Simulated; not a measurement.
## GaP (F-43m): modes against uniaxial strain along [110]

Aim: how do the optical modes of GaP (F-43m) shift and split under this strain?

Main program and level: unnamed code; DFT LDA, scalar-relativistic, plane waves, PAW; PAW set soft_1.

This is a report of a sequence of runs, with most program output left out.

## (1) Set-up

Symmetry: F-43m, No. 216, cubic system. Conventional cell: a = 5.451 Å, b = 5.451 Å, c = 5.451 Å, α = 90.00°, β = 90.00°, γ = 90.00°. P has 4 Ga at 2.36 Å nearest. Ga has 4 P at 2.36 Å nearest. Farther neighbours are not listed.

## (2) Bringing the structure to rest

Harmonic phonons are second derivatives at a point where the forces vanish, and they are wanted at zero stress, so atoms and cell are relaxed first.

input.yaml reads:

```yaml
crystal:
  lattice:
    - [0.0, 2.72525, 2.72525]
    - [2.72525, 0.0, 2.72525]
    - [2.72525, 2.72525, 0.0]
  atoms:
    - { symbol: P, position: [0.75, 0.75, 0.75] }
    - { symbol: Ga, position: [0.0, 0.0, 0.0] }
kpoints:
  mp_grid: { grid: [8, 8, 8] }
hamiltonian:
  xc: lda
  pseudopotentials: { kind: paw, paw: { folder: soft_1 }, xc_functional: pbe }
scf:
  occupations: { method: gaussian, width: 0.02 }
output:
  forces: true
  stress: true
  eigenvalues: true
  write_density: true
  write_potential: true
  elf: true
  volumetric_format: npy
relax:
  adjacent_minimum: "off"
  f_tol: 0.005
  max_steps: 80
  cell: { stress_tol: 0.05 }
```

Run with:

```
$ dft run input.yaml --threads 4 --pin off --max-ram 10240MiB --backend cpu --events-out ev --progress --plain --runs-dir out
```

It took 3.4 s on 4 threads of Arm Neoverse V1, shared host; peak memory 0.32 GiB; 12 s of CPU time.

The steps of the relaxation:

| step | energy less that of the first step (eV) | largest force component (eV/Å) | pressure (GPa) | volume (Å³) |
| --- | --- | --- | --- | --- |
| 1 | 0.0000 | 0.0000 | -2.74 | 40.48 |
| 2 | -0.0106 | 0.0000 | -0.86 | 39.56 |
| 3 | -0.0116 | 0.0000 | 0.05 | 39.16 |
| 4 | -0.0116 | 0.0000 | 0.00 | 39.18 |
| 5* | -0.0115 | 0.0000 | 0.00 | 39.18 |

Relaxation steps marked * repeat the geometry before them on a plane-wave basis chosen anew for their cell, so energy and pressure can jump there.

The run keeps the 24 symmetry operations that it works with, so distortions that break them were not tested.

| conventional cell, symmetrised | before | after | change |
| --- | --- | --- | --- |
| a (Å) | 5.451 | 5.391 | -1.1 % |
| b (Å) | 5.451 | 5.391 | -1.1 % |
| c (Å) | 5.451 | 5.391 | -1.1 % |
| volume (Å³/atom) | 20.24 | 19.59 | -3.2 % |

The relaxed structure:

```xyz
2
Lattice="0.0000 2.6957 2.6957 2.6957 0.0000 2.6957 2.6957 2.6957 0.0000" Properties=species:S:1:pos:R:3 pbc="T T T"
P     4.0436    4.0436    4.0436
Ga    0.0000    0.0000    0.0000
```

Numbers from this step:

* pressure: -0.001126 GPa
* gap on the k-mesh: 1.430 eV
* volume per atom: 19.59 Å³

Valence density in the ac plane of a cell with a along [110], b along [-110] and c along [001] of the cube at fractional y = 0.000, with atoms of P and Ga within 0.2 Å of it. It is the smooth field of the valence electrons, not physical close to the nuclei.

Values in e/Å³, 8 rows by 16 columns, each cell a mean:
```
10  1  0  0  0  0  1  6 10  1  0  0  0  0  1  6
 0  0  0  0  0  0  0  0  0  0  0  0  0  0  0  0
 0  0  0  0  0  0  0  0  0  0  0  0  0  0  0  0
 0  0  0  0  0  0  0  0  0  0  0  0  0  0  0  0
 0  0  0  0  0  0  0  0  0  0  0  0  0  0  0  0
 0  0  1  0  0  1  0  0  0  0  1  0  0  1  0  0
 1  0  1  1  1  1  1  0  1  0  1  1  1  1  1  0
19  2  0  0  0  0  1 11 19  2  0  0  0  0  1 11
```
Columns run along a (7.6 Å), rows up along c (5.4 Å), edges of the conventional cell, whose origin can differ from the input's. Atoms in or near the plane, at fractional coordinates: P at (0.75, 0.25), P at (0.25, 0.25), Ga at (0.50, 0.00), Ga at (0.00, 0.00).

ELF in the ac plane of a cell with a along [110], b along [-110] and c along [001] of the cube at fractional y = 0.000, with atoms of P and Ga within 0.2 Å of it. It is the smooth field of the valence electrons, not physical close to the nuclei.

Ten even steps from '0' (0.01) to '9' (0.88), each cell a mean:
```
012333332100223333220
122210122212221001222
222100012222210000122
211000001122100000012
000000000000000000000
000011100000000110000
000244320000013443100
002578752000146886410
025777775201367777630
147731377412575115752
358820288533796006973
248974797423599559953
125898984211379889731
103577753010246776410
```
Columns run along a (7.6 Å), rows up along c (5.4 Å), edges of the conventional cell, whose origin can differ from the input's. Atoms in or near the plane, at fractional coordinates: P at (0.75, 0.25), P at (0.25, 0.25), Ga at (0.50, 0.00), Ga at (0.00, 0.00).

Electrostatic potential energy in the ac plane of a cell with a along [110], b along [-110] and c along [001] of the cube at fractional y = 0.000, with atoms of P and Ga within 0.2 Å of it. With pseudopotentials it is smooth inside the atoms' cores, unlike the true potential.

Values in eV, 8 rows by 16 columns, each cell a mean:
```
 20   3   5  10  10   8   0  15  20   3   5  10  10   8   0  15
  3   6  10  11  11  10   8   4   3   6  10  11  11  10   8   4
 11  11  11  11  11  11  11  11  11  11  11  11  11  11  11  11
 11  11  11  10  10  11  11  11  11  11  11  10  10  11  11  11
 11  10   6  -2  -5   4   9  11  11  10   6  -2  -5   4   9  11
 10   8 -10 -38 -41 -22   5  10  10   8 -10 -38 -41 -22   5  10
  1   2  -7 -32 -36 -16   2   1   1   2  -7 -32 -36 -16   2   1
 26   6   2   4   3   4   0  22  26   6   2   4   3   4   0  22
```
Columns run along a (7.6 Å; values clipped at the 3rd and 97th percentile), rows up along c (5.4 Å), edges of the conventional cell, whose origin can differ from the input's. Atoms in or near the plane, at fractional coordinates: P at (0.75, 0.25), P at (0.25, 0.25), Ga at (0.50, 0.00), Ga at (0.00, 0.00).

In this step the volume went from 20.24 to 19.59 Å³/atom.

## (3) Tight relaxation

A first tight relaxation and response on 8×8×8 k points, not shown, drew a warning on the mesh, so the tight relaxation is repeated on 12×12×12 points.

input.yaml reads:

```yaml
crystal:
  lattice:
    - [0.0, 2.6957056917, 2.6957056917]
    - [2.6957056917, 0.0, 2.6957056917]
    - [2.6957056917, 2.6957056917, 0.0]
  atoms:
    - { symbol: P, position: [0.75, 0.75, 0.75] }
    - { symbol: Ga, position: [0.0, 0.0, 0.0] }
kpoints:
  mp_grid: { grid: [12, 12, 12] }
hamiltonian:
  xc: lda
  pseudopotentials: { kind: paw, paw: { folder: soft_1 }, xc_functional: pbe }
scf:
  occupations: { method: fixed }
output:
  forces: true
  stress: true
  eigenvalues: true
relax:
  adjacent_minimum: "off"
  f_tol: 0.001
  max_steps: 60
  cell: { stress_tol: 0.01 }
```

Wall time 3 s (4 threads); peak memory 0.35 GiB.

Little changed from the start: no atom moved by 0.005 Å and no cell edge by 0.1 %.

Numbers from this step:

- pressure: 0.002337 GPa
- gap on the k-mesh: 1.387 eV

The forces vanish by symmetry and the pressure is 0.002 GPa, within the tolerances set. The cell now holds 19.59 Å³/atom.

## (4) Zone-centre response at rest

The modes at rest are the reference of the series, and the response to a field gives the dielectric tensor and the Born charges.

Edit input.yaml of step 3 so:

```diff
@@ -16,9 +16,6 @@
 output:
-  forces: true
-  stress: true
   eigenvalues: true
-relax:
-  adjacent_minimum: "off"
-  f_tol: 0.001
-  max_steps: 60
-  cell: { stress_tol: 0.01 }
+phonons:
+  method: dfpt
+  dielectric: true
+  rigid_motions: translations
```

It took 33 s on 4 threads; peak memory 0.78 GiB; 2.1 min of CPU time.

This step gave:

- sum-rule residual before enforcement: 1.01e-4 eV/Å²
- miss of the charge sum rule: 7.98e-5 e
- estimated error of the dielectric tensor: 0.03008
- estimated error of the Born charges: 0.01355 e
- point group: -43m
- highest optical mode at the zone centre (no LO-TO term): 365.0 cm⁻¹
- lowest optical zone-centre mode: 365.0 cm⁻¹
- mean high-frequency dielectric constant: 10.64
- largest Born charge (third of the trace): -2.047 e
- mean static dielectric constant: 12.48
- top of the zone-centre spectrum with the field: 395.3 cm⁻¹

Without the LO-TO term. Patterns of degenerate modes are one choice out of their space. Modes at Γ, with each element's share of the kinetic energy:

| mode | frequency (cm⁻¹) | symmetry | P % | Ga % |
| --- | --- | --- | --- | --- |
| 1 | 0.0 | acoustic | 31 | 69 |
| 2 | 0.0 | acoustic | 31 | 69 |
| 3 | 0.0 | acoustic | 31 | 69 |
| 4 | 365.0 | T2 | 69 | 31 |
| 5 | 365.0 | T2 | 69 | 31 |
| 6 | 365.0 | T2 | 69 | 31 |

Displacements in mode 4 (365.0 cm⁻¹), the largest set to 1:
```
P1   0.00  1.00  0.00
Ga2  0.00 -0.44  0.00
```

Optical modes at the zone centre, without and with the macroscopic field of the longitudinal modes; each column is sorted by frequency, so a row need not hold one and the same mode. Modes with and without the field, by row:

| rank among optical modes | no field (cm⁻¹) | q along (1, 0, 0) (cm⁻¹) |
| --- | --- | --- |
| 1 | 365 | 365 |
| 2 | 365 | 365 |
| 3 | 365 | 395.3 |

Born charge (rows field, columns displacement) (e), principal values of the symmetric part by kind of site:

| atom | atoms with these values | low | middle | high | mean |
| --- | --- | --- | --- | --- | --- |
| P1 | 1 | -2.05 | -2.05 | -2.05 | -2.05 |
| Ga2 | 1 | 2.05 | 2.05 | 2.05 | 2.05 |

In full for Ga2:

```
2.05 0.00 0.00
0.00 2.05 0.00
0.00 0.00 2.05
```

High-frequency dielectric tensor:

```
10.64  0.00  0.00
 0.00 10.64  0.00
 0.00  0.00 10.64
```

Static dielectric tensor (ions relaxed, fixed cell):

```
12.48  0.00  0.00
 0.00 12.48  0.00
 0.00  0.00 12.48
```

Transverse modes. Infrared lines, with heights relative to the strongest:

| position (cm⁻¹) | label | relative intensity |
| --- | --- | --- |
| 365 | T2 | 100 |

Before it was imposed, the acoustic sum rule was missed by 1.0e-4 eV/Å² and the charge sum rule by 8.0e-5 e. Small misses are needed for a sound result but don't prove that mesh and cutoff are converged. The lowest optical mode is real, 365 cm⁻¹.

The log warns of the k mesh: “the force constants stand on the 12×12×12 k-mesh, whose period is 13.02 times the interband length at k = (0.0000, 0.0000, 0.0000), direct gap 1.881 eV, under 14: take them and everything formed from them as unconverged”. So the frequencies of this run count as unconverged too.

## (5) Relaxation of a member: uniaxial strain of +4 % along [110]

The cell takes a uniaxial strain of +4 % along [110]. The strained length and the angles are held, while the rest of the cell and the atoms relax.

input.yaml reads:

```yaml
crystal:
  lattice:
    - [0.0545921716, 2.7489417479, 2.6594611596]
    - [2.7489417479, 0.0545921716, 2.6594611596]
    - [2.8035339193, 2.8035339193, -1.0e-10]
  atoms:
    - { symbol: P, position: [0.7521116491, 0.7521116491, 0.7478883509] }
    - { symbol: Ga, position: [-0.0021116491, -0.0021116491, 0.0021116491] }
  conventional_axes: [[0, 0, 1], [1, -1, 0], [1, 1, -1]]
kpoints:
  mp_grid: { grid: [12, 12, 12] }
hamiltonian:
  xc: lda
  pseudopotentials: { kind: paw, paw: { folder: soft_1 }, xc_functional: pbe }
scf:
  occupations: { method: gaussian, width: 0.02 }
output:
  forces: true
  stress: true
  eigenvalues: true
relax:
  adjacent_minimum: "off"
  f_tol: 0.001
  max_steps: 60
  cell: { stress_tol: 0.01, fix: [a, angles] }
```

Wall time 24 s (4 threads); peak memory 0.5 GiB.

The steps of the relaxation:

| step | energy less that of the first step (eV) | largest force component (eV/Å) | pressure (GPa) | volume (Å³) |
| --- | --- | --- | --- | --- |
| 1 | 0.0000 | 0.0627 | -2.11 | 40.18 |
| 2 | -0.0005 | 0.0240 | -1.83 | 40.03 |
| 3 | -0.0006 | 0.0012 | -1.76 | 39.98 |
| 4 | -0.0006 | 0.0001 | -1.76 | 39.99 |
| 5* | -0.0006 | 0.0001 | -1.76 | 39.99 |

Relaxation steps marked * repeat the geometry before them on a plane-wave basis chosen anew for their cell, so energy and pressure can jump there.

The run keeps the 4 symmetry operations that it works with, so distortions that break them were not tested.

| conventional cell, symmetrised | before | after | change |
| --- | --- | --- | --- |
| a (Å) | 3.810 | 3.810 | -0.0 % |
| b (Å) | 3.965 | 3.965 | -0.0 % |
| c (Å) | 5.319 | 5.294 | -0.5 % |
| volume (Å³/atom) | 20.09 | 19.99 | -0.5 % |

The relaxed structure:

```xyz
2
Lattice="0.0547 2.7488 2.6470 2.7488 0.0547 2.6470 2.8035 2.8035 0.0000" Properties=species:S:1:pos:R:3 pbc="T T T"
P     4.2053    4.2053    3.9852
Ga    0.0000    0.0000   -0.0147
```

This step gave:

- pressure: -1.762 GPa
- gap on the k-mesh: 0.9326 eV
- volume per atom: 19.99 Å³

The largest force component left is 0.075 meV/Å.

## (6) Zone-centre modes of the member: uniaxial strain of +4 % along [110]

The zone-centre modes follow for uniaxial strain of +4 % along [110].

input.yaml, the sections that differ from step 5:

```yaml
crystal:
  lattice:
    - [0.0547092263, 2.7488246931, 2.6469949594]
    - [2.7488246931, 0.0547092263, 2.6469949594]
    - [2.8035339193, 2.8035339193, -2.0e-10]
  atoms:
    - { symbol: P, position: [0.7527765807, 0.7527765807, 0.7472234193] }
    - { symbol: Ga, position: [-0.0027765807, -0.0027765807, 0.0027765807] }
scf:
  occupations: { method: fixed }
output:
  eigenvalues: true
phonons:
  method: dfpt
# kpoints, hamiltonian: as in step 5
# relax: removed
```

Elapsed: 35 s, on 4 threads; peak memory 0.94 GiB; 2.2 min of CPU time.

This step gave:

```yaml
sum_rule_residual_before_enforcement: 6.31e-5 eV/Å²
point_group: mm2
highest_optical_mode_at_the_zone_centre_no_lo_to_term: 363.9 cm⁻¹
lowest_optical_zone_centre_mode: 345.7 cm⁻¹
```

Without the LO-TO term. Patterns of degenerate modes are one choice out of their space. The modes at Γ (shares of kinetic energy by element, %):

| mode | frequency (cm⁻¹) | symmetry | P % | Ga % |
| --- | --- | --- | --- | --- |
| 1 | 0.0 | acoustic | 31 | 69 |
| 2 | 0.0 | acoustic | 31 | 69 |
| 3 | 0.0 | acoustic | 31 | 69 |
| 4 | 345.7 | B2 | 69 | 31 |
| 5 | 354.5 | A1 | 69 | 31 |
| 6 | 363.9 | B1 | 69 | 31 |

Displacements in mode 4 (345.7 cm⁻¹), the largest set to 1:
```
P1   1.00  1.00  0.00
Ga2 -0.44 -0.44  0.00
```

Displacements in mode 6 (363.9 cm⁻¹), the largest set to 1:
```
P1   1.00 -1.00  0.00
Ga2 -0.44  0.44  0.00
```

Without the LO-TO term the lowest optical mode is real, 346 cm⁻¹, and the highest lies at 363.9 cm⁻¹.

## (7) Relaxation of a member: uniaxial strain of -4 % along [110]

The cell takes a uniaxial strain of -4 % along [110]. The strained length and the angles are held, while the rest of the cell and the atoms relax.

input.yaml reads:

```yaml
crystal:
  lattice:
    - [-0.0551608214, 2.6430382855, 2.7304415832]
    - [2.6430382855, -0.0551608214, 2.7304415832]
    - [2.5878774641, 2.5878774641, 0.0]
  atoms:
    - { symbol: P, position: [0.7477135724, 0.7477135724, 0.7522864276] }
    - { symbol: Ga, position: [0.0022864276, 0.0022864276, -0.0022864276] }
  conventional_axes: [[0, 0, 1], [1, -1, 0], [1, 1, -1]]
kpoints:
  mp_grid: { grid: [12, 12, 12] }
hamiltonian:
  xc: lda
  pseudopotentials: { kind: paw, paw: { folder: soft_1 }, xc_functional: pbe }
scf:
  occupations: { method: gaussian, width: 0.02 }
output:
  forces: true
  stress: true
  eigenvalues: true
relax:
  adjacent_minimum: "off"
  f_tol: 0.001
  max_steps: 60
  cell: { stress_tol: 0.01, fix: [a, angles] }
```

Run time: 18 s. Hardware: 4 threads; peak memory 0.49 GiB; 71 s of CPU time.

(Part 1 of 2 ends here.)

[Logs are printed without paths, hosts, clocks, repeated set-up lines and the standing remarks that a program may print on its own settings, such as how far it seeks lower states.]

[Hosts, paths, dates, database ids (printed as entryN), source tags and the programs' standing remarks are cut or masked in the printed files.]
